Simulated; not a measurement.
# AlAs: B_T against temperature, fitted and tested on a withheld row

System: AlAs, 1 Al and 1 As in the cell, space group F-43m. Cell as run: a = 4.006, b = 4.006, c = 4.006 Å, angles 60.0, 60.0, 60.0°, 2 atoms. From the study “How AlAs (F-43m) expands on warming”.

Method: DFT PBE+D3(BJ), scalar-relativistic, plane waves, PAW. Settings shared by all rows: cutoff 487.2 eV, 8×8×8 k-mesh, fixed occupations, menu sort level, 4×4×4 q-mesh. The program's warnings: phonon interpolation lacks quadrupole term and thermal expansion settings.

Quasi-harmonic; a, b, c are the run's own cell vectors.

Computed values, one withheld:

| temperature (K) | B_T (GPa) |
| --- | --- |
| 0 | 72.04 |
| 50 | 72.00 |
| 100 | 71.81 |
| 150 | 71.50 |
| 200 | 71.12 |
| 250 | 70.72 |
| 298.15 | 70.33 |
| 300 | 70.31 |
| 350 | 69.89 |
| 400 | 69.47 |
| 450 | ? |
| 500 | 68.61 |
| 550 | 68.18 |
| 600 | 67.76 |
| 650 | 67.33 |
| 700 | 66.90 |
| 750 | 66.47 |
| 800 | 66.05 |

**Question.** Choose a law, fit it, and give the withheld B_T (temperature = 450 K).

**Law.** Once most modes are excited, both the growth of the volume and the vibrations' own part of the curvature go almost in proportion to T, so B_T is close to a straight line. Only rows from 300 K up are used. In symbols, B_T = c0 + c1 τ, τ = T/100 K, with B_T in GPa.

**Fit.** Least squares on 10 rows: the means are 5.6 for τ and 68.097 for the value; the sums about the means are Sxx = 26.4 and Sxy = -22.537. So c1 = Sxy/Sxx = -0.85367 and c0 = 68.097 − c1 × 5.6 = 72.8776.

| temperature (K) | τ | computed | fit | computed − fit |
| --- | --- | --- | --- | --- |
| 300 | 3 | 70.31 | 70.317 | -0.007 |
| 350 | 3.5 | 69.89 | 69.890 | 0.000 |
| 400 | 4 | 69.47 | 69.463 | 0.007 |
| 500 | 5 | 68.61 | 68.609 | 0.001 |
| 550 | 5.5 | 68.18 | 68.182 | -0.002 |
| 600 | 6 | 67.76 | 67.756 | 0.004 |
| 650 | 6.5 | 67.33 | 67.329 | 0.001 |
| 700 | 7 | 66.90 | 66.902 | -0.002 |
| 750 | 7.5 | 66.47 | 66.475 | -0.005 |
| 800 | 8 | 66.05 | 66.048 | 0.002 |

The modulus falls by 0.854 GPa for each 100 K, 1.2 % of its value at 300 K.

**Prediction.** At temperature = 450 K, τ = 4.5, so the law predicts 69.036 GPa. The computed value is 69.04 GPa, within one unit of its last digit of the prediction. The row lies between fitted rows, so this is an interpolation. The miss is of the size of the rounding of the printed values.

Run time: 4.5 min on 4 threads of Intel Xeon Platinum 8559C (Emerald Rapids), shared host (DFPT phonons and thermal expansion, PBE+D3(BJ), AlAs, 2 atoms, k-mesh 8×8×8, cutoff 487.2 eV, q-mesh 4×4×4).

[Hosts, paths, dates, database ids (printed as entryN), source tags and the programs' standing remarks are cut or masked in the printed files.]

[A step with changed settings may run another functional than the one named; its input shows which.]

[Pressures of single members of a volume series are the stress at the run's cutoff; with an incomplete basis they can lie off −dE/dV of the same runs, and they are not shown converged.]
